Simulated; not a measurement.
# How many bands does the GW gap of YCrB4 (Pbam) need?

Wanted: a G0W0 gap for YCrB4 (Pbam) that is converged in bands and cutoff, or an estimate of the limit.

Program: an electronic-structure code. Level of theory: G0W0 on LDA, plane waves, PAW. Results are calculated unless marked as measured.

Most raw output is cut from this account.

## 1. Set-up

It takes space group Pbam (No. 55, orthorhombic). Conventional cell: a = 5.972 Å, b = 11.460 Å, c = 3.461 Å, α = 90.00°, β = 90.00°, γ = 90.00°. Nearest to Y lie 14 B at 2.62 to 2.76 Å. Cr has 10 B at 2.25 to 2.33 Å and 1 Cr at 2.30 Å nearest. Nearest to B lie 3 B at 1.80 to 1.86 Å and 2 Cr at 2.31 Å and 4 Y at 2.72 to 2.74 Å. B has 3 B at 1.74 to 1.86 Å and 2 Cr at 2.33 Å and 4 Y at 2.66 to 2.76 Å nearest. B has 3 B at 1.71 to 1.74 Å and 4 Cr at 2.25 Å and 2 Y at 2.62 Å nearest. Nearest to B lie 3 B at 1.74 to 1.82 Å and 2 Cr at 2.31 Å and 4 Y at 2.70 to 2.72 Å. Farther neighbours are not listed.

Coordinates:

```cif
data_structure
_symmetry_space_group_name_H-M 'P 1'
_symmetry_Int_Tables_number 1
_cell_length_a 5.9720
_cell_length_b 11.4600
_cell_length_c 3.4610
_cell_angle_alpha 90.000
_cell_angle_beta 90.000
_cell_angle_gamma 90.000
_cell_volume 236.87
loop_
_atom_site_label
_atom_site_type_symbol
_atom_site_fract_x
_atom_site_fract_y
_atom_site_fract_z
_atom_site_occupancy
Y1 Y 0.12412 0.15037 0.00000 1
Y2 Y 0.87588 0.84963 0.00000 1
Y3 Y 0.62412 0.34963 0.00000 1
Y4 Y 0.37588 0.65037 0.00000 1
Cr5 Cr 0.12013 0.42178 0.00000 1
Cr6 Cr 0.87987 0.57822 0.00000 1
Cr7 Cr 0.62013 0.07822 0.00000 1
Cr8 Cr 0.37987 0.92178 0.00000 1
B9 B 0.27888 0.31667 0.50000 1
B10 B 0.72112 0.68333 0.50000 1
B11 B 0.77888 0.18333 0.50000 1
B12 B 0.22112 0.81667 0.50000 1
B13 B 0.47560 0.19123 0.50000 1
B14 B 0.52440 0.80877 0.50000 1
B15 B 0.97560 0.30877 0.50000 1
B16 B 0.02440 0.69123 0.50000 1
B17 B 0.38769 0.04654 0.50000 1
B18 B 0.61231 0.95346 0.50000 1
B19 B 0.88769 0.45346 0.50000 1
B20 B 0.11231 0.54654 0.50000 1
B21 B 0.36116 0.46746 0.50000 1
B22 B 0.63884 0.53254 0.50000 1
B23 B 0.86116 0.03254 0.50000 1
B24 B 0.13884 0.96746 0.50000 1
```

Geometry: measured cell, ions relaxed with LDA. The runs that relaxed it are not among those shown. The default PAW set here is soft_2. Its files were made with PBE.

## 2. 162 empty bands, screening to 45 eV

G0W0 replaces the xc potential by the self-energy, built once from these orbitals. Only a window of levels is corrected, while the sums run over the empty bands that the input names.

input.yaml

```yaml
crystal:
  lattice:
    - [5.972, 0.0, 0.0]
    - [0.0, 11.46, 0.0]
    - [0.0, 0.0, 3.461]
  atoms:
    - { symbol: "Y", position: [0.1241200588, 0.1503666468, 0.0] }
    - { symbol: "Y", position: [0.8758799412, 0.8496333532, 0.0] }
    - { symbol: "Y", position: [0.6241200588, 0.3496333532, 0.0] }
    - { symbol: "Y", position: [0.3758799412, 0.6503666468, 0.0] }
    - { symbol: Cr, position: [0.1201299695, 0.421778839, 0.0] }
    - { symbol: Cr, position: [0.8798700305, 0.578221161, 0.0] }
    - { symbol: Cr, position: [0.6201299695, 0.078221161, 0.0] }
    - { symbol: Cr, position: [0.3798700305, 0.921778839, 0.0] }
    - { symbol: B, position: [0.2788786994, 0.3166664433, 0.5] }
    - { symbol: B, position: [0.7211213006, 0.6833335567, 0.5] }
    - { symbol: B, position: [0.7788786994, 0.1833335567, 0.5] }
    - { symbol: B, position: [0.2211213006, 0.8166664433, 0.5] }
    - { symbol: B, position: [0.4755978637, 0.1912257198, 0.5] }
    - { symbol: B, position: [0.5244021363, 0.8087742802, 0.5] }
    - { symbol: B, position: [0.9755978637, 0.3087742802, 0.5] }
    - { symbol: B, position: [0.0244021363, 0.6912257198, 0.5] }
    - { symbol: B, position: [0.3876900752, 0.0465439877, 0.5] }
    - { symbol: B, position: [0.6123099248, 0.9534560123, 0.5] }
    - { symbol: B, position: [0.8876900752, 0.4534560123, 0.5] }
    - { symbol: B, position: [0.1123099248, 0.5465439877, 0.5] }
    - { symbol: B, position: [0.3611603252, 0.4674623972, 0.5] }
    - { symbol: B, position: [0.6388396748, 0.5325376028, 0.5] }
    - { symbol: B, position: [0.8611603252, 0.0325376028, 0.5] }
    - { symbol: B, position: [0.1388396748, 0.9674623972, 0.5] }
kpoints:
  mp_grid: { grid: [2, 2, 4] }
hamiltonian:
  xc: lda
scf:
  occupations: { method: fixed }
gw:
  n_empty_bands: 162
  ecut_chi: 45
  qp_bands: [v4, c4]
  qp_kpoints: band_edges
  screening: { model: contour_deformation }
```

The run is started by

```
dft run input.yaml --threads 2 --pin off --max-ram 92160MiB --backend cuda --events-out ev --progress --plain --runs-dir out --devices 1 --max-vram 13GiB
```

Run time: 28 s. Hardware: 1 × NVIDIA H100 80GB HBM3 (shared by 6 runs) with 2 threads of AMD EPYC 7R13 (Zen 3), shared host; peak memory 1.4 GiB.

Numbers from this step:

* bands summed: 236
* RPA ε∞ on this mesh (eigenvalues): 41.05, 42.48, 47.42
* plane waves in the screening matrix: 149
* q-points in the mesh: 16
* G0W0 gap on the mesh: 0.3199 eV
* k of the valence top: -0.5, 0, 0
* k of the conduction bottom: 0, 0, 0.25
* starting gap on the mesh: 0.2907 eV
* Z at the valence top: 0.6861
* Z at the conduction bottom: 0.6964
* least direct G0W0 gap on the computed points: 0.4086 eV

The gap on the mesh goes from 0.29 eV to 0.32 eV, a correction of +0.03 eV, though a band edge has moved to another state.

## 3. 459 empty bands, screening to 90 eV

Another rung: the empty bands reach about as high as the screening cutoff, so the two stay in balance.

Changes to input.yaml since step 2:

```diff
@@ -37,4 +37,4 @@
 gw:
-  n_empty_bands: 162
-  ecut_chi: 45
+  n_empty_bands: 459
+  ecut_chi: 90
   qp_bands: [v4, c4]
```

The job ended after 64 s (1 × NVIDIA H100 80GB HBM3 (shared by 6 runs) with 2 threads; peak memory 2.2 GiB; 91 s of CPU time).

Numbers from this step:

* bands summed: 533
* RPA ε∞ on this mesh (eigenvalues): 40.63, 41.89, 47.02
* plane waves in the screening matrix: 457
* q-points in the mesh: 16
* G0W0 gap on the mesh: 0.3214 eV
* k of the valence top: -0.5, -0.5, 0
* k of the conduction bottom: 0, 0, 0.25
* starting gap on the mesh: 0.2907 eV
* Z at the valence top: 0.6724
* Z at the conduction bottom: 0.6848
* least direct G0W0 gap on the computed points: 0.4237 eV

Against the run with 2×2×4 mesh, 162 empty bands, screening to 45 eV, the gap moves by +0.002 eV.

## 4. 988 empty bands, screening to 150 eV

Changes to input.yaml since step 3:

```diff
@@ -37,4 +37,4 @@
 gw:
-  n_empty_bands: 459
-  ecut_chi: 90
+  n_empty_bands: 988
+  ecut_chi: 150.0
   qp_bands: [v4, c4]
```

The job ended after 2.2 min (1 × NVIDIA H100 80GB HBM3 (shared by 6 runs) with 2 threads; peak memory 4.3 GiB).

This step gave:

```
bands summed                                 : 1062
RPA ε∞ on this mesh (eigenvalues)            : 40.39, 41.49, 46.89
plane waves in the screening matrix          : 987
G0W0 gap on the mesh                         : 0.3382 eV
k of the valence top                         : -0.5, -0.5, 0
k of the conduction bottom                   : 0, 0, 0.25
starting gap on the mesh                     : 0.2907 eV
least direct G0W0 gap on the computed points : 0.4469 eV
```

Against the run with 2×2×4 mesh, 459 empty bands, screening to 90 eV, the gap moves by +0.017 eV.

## 5. Changing the frequency model: 2×2×4 mesh, 459 empty bands, screening to 90 eV, plasmon pole

A plasmon pole stands in for the full frequency dependence of the screening; this run shows what that costs in accuracy. Bands and cutoff differ from the step before, so it is read against an earlier run that matches them.

Changes to input.yaml since step 4:

```diff
@@ -37,6 +37,6 @@
 gw:
-  n_empty_bands: 988
-  ecut_chi: 150.0
+  n_empty_bands: 459
+  ecut_chi: 90
   qp_bands: [v4, c4]
   qp_kpoints: band_edges
-  screening: { model: contour_deformation }
+  screening: { model: godby_needs }
```

The job ended after 59 s (1 × NVIDIA H100 80GB HBM3 (shared by 6 runs) with 2 threads; peak memory 2.4 GiB; 100 s of CPU time).

Numbers from this step:

```yaml
bands_summed: 533
plasmon_pole_fit_frequency: 29.35 eV
rpa_eps_infinity_on_this_mesh_eigenvalues: 40.63, 41.89, 47.02
plane_waves_in_the_screening_matrix: 457
g0w0_gap_on_the_mesh: 0.3513 eV
k_of_the_valence_top: -0.5, -0.5, 0
k_of_the_conduction_bottom: 0, 0, 0.25
starting_gap_on_the_mesh: 0.2907 eV
least_direct_g0w0_gap_on_the_computed_points: 0.4475 eV
```

Against the run with 2×2×4 mesh, 459 empty bands, screening to 90 eV, the gap moves by +0.03 eV.

## 6. Changing the files: 2×2×4 mesh, 459 empty bands, screening to 90 eV, hard PAW files

Other atomic data (hard PAW) test the pseudisation: the cutoff goes from 420 to 930 eV, with the same valence electrons.

Changes to input.yaml since step 5:

```diff
@@ -34,2 +34,3 @@
   xc: lda
+  pseudopotentials: { kind: paw, source: dft }
 scf:
@@ -41,2 +42,2 @@
   qp_kpoints: band_edges
-  screening: { model: godby_needs }
+  screening: { model: contour_deformation }
```

Elapsed: 92 s, on 1 × NVIDIA H100 80GB HBM3 (shared by 6 runs) with 2 threads; peak memory 3.6 GiB.

This step gave:

```yaml
bands_summed: 533
rpa_eps_infinity_on_this_mesh_eigenvalues: 40.55, 41.77, 46.94
plane_waves_in_the_screening_matrix: 457
g0w0_gap_on_the_mesh: 0.3257 eV
k_of_the_valence_top: -0.5, -0.5, 0
k_of_the_conduction_bottom: 0, 0, 0.25
starting_gap_on_the_mesh: 0.2926 eV
least_direct_g0w0_gap_on_the_computed_points: 0.4260 eV
```

Against the run with 2×2×4 mesh, 459 empty bands, screening to 90 eV, the gap moves by +0.004 eV.

## 7. Convergence and cost

Times are wall times on 1 × NVIDIA H100 80GB HBM3 (shared by 6 runs) with 2 threads of AMD EPYC 7R13 (Zen 3), shared host, good to a factor of about two.

```
 mesh        files            frequency  bands summed  cutoff (eV)  start (eV)  G0W0 (eV)     time  host memory (GiB)
2×2×4  default PAW  contour deformation           236           45       0.291      0.320     28 s                1.4
2×2×4  default PAW  contour deformation           533           90       0.291      0.321     64 s                2.2
2×2×4  default PAW  contour deformation          1062          150       0.291      0.338  2.2 min                4.3
2×2×4  default PAW         plasmon pole           533           90       0.291      0.351     59 s                2.4
2×2×4     hard PAW  contour deformation           533           90       0.293      0.326     92 s                3.6
```

The parts of the quasiparticle energy at the two band edges (eV; QP = start + Σx + Σc − Vxc):

```
       run               edge  start      Σx     Σc     Vxc     Z     QP
 236 bands        valence top  13.35  -21.84   0.88  -22.29  0.69  14.68
 236 bands  conduction bottom  13.67  -16.98  -3.05  -21.37  0.70  15.00
 533 bands        valence top  13.37  -21.80   0.51  -22.14  0.67  14.23
 533 bands  conduction bottom  13.67  -16.98  -3.50  -21.37  0.68  14.55
1062 bands        valence top  13.37  -21.80   0.27  -22.14  0.66  13.99
1062 bands  conduction bottom  13.67  -16.98  -3.72  -21.37  0.68  14.33
```

 Where G0W0 reorders the edges (236 bands), the two states listed lie further apart at the start than the starting gap.

## 8. Outcome

```
236 bands, 45 eV                    : 0.320 eV
533 bands, 90 eV                    : 0.321 eV
1062 bands, 150 eV                  : 0.338 eV
estimated limit in bands and cutoff : 0.36 eV
mesh and start                      : 2×2×4, LDA
```

In words: A line in one over the bands through the two highest rungs gives 0.36 eV, +0.02 eV from the top rung; the pair below can't check it, so it is rough. The rungs stand 0.04 eV (236 bands), 0.03 eV (533 bands) and 0.02 eV (1062 bands) from it. From 236 to 1062 bands the gap moves by +0.02 eV while the time grows 4.9-fold. The plasmon-pole model gives +0.03 eV against contour deformation, 97 % of the correction, and saved no time in this program. Hard PAW files move the gap by +0.004 eV at equal bands and cutoff, +0.002 eV of it in the start. The 2×2×4 mesh misses a band edge: over a band path and its finer mesh (run apart) the LDA gap is 0.17 eV, so the G0W0 gap over the zone may lie about 0.12 eV below its value on the mesh. The 2×2×4 mesh is coarse for this cell (its supercell is 12 Å along the shortest edge). The RPA ε∞ on it, from the LDA start, is 40.39, 41.49 and 46.89; such meshes misread the long-range screening, most where the gap is narrow. The RPA ε∞ on this mesh reaches over 25; with a narrow direct gap a coarse mesh can overstate it, and the correction is then too small. The runs have no spin polarisation. For a closed low-spin shell that is the natural state; where a d or f shell is open it is a constraint, and the gap is then not the crystal's own. With d states at the gap, one-shot GW leans hard on its start. The many-body steps are scalar-relativistic: spin-orbit coupling is not in them.

[Paths, hosts, dates, memory and timing lines, banners, echoed tables and standing remarks are left out of the program output.]

[Logs are printed without paths, hosts, clocks, repeated set-up lines and the standing remarks that a program may print on its own settings, such as how far it seeks lower states.]

[Runs of the session that timed out or met a known fault of the program may be left out.]

[Cells called generated may have been cut or substituted from an entry of the Crystallography Open Database or the Materials Project.]

[Hosts, paths, dates, database ids (printed as entryN), source tags and the programs' standing remarks are cut or masked in the printed files.]
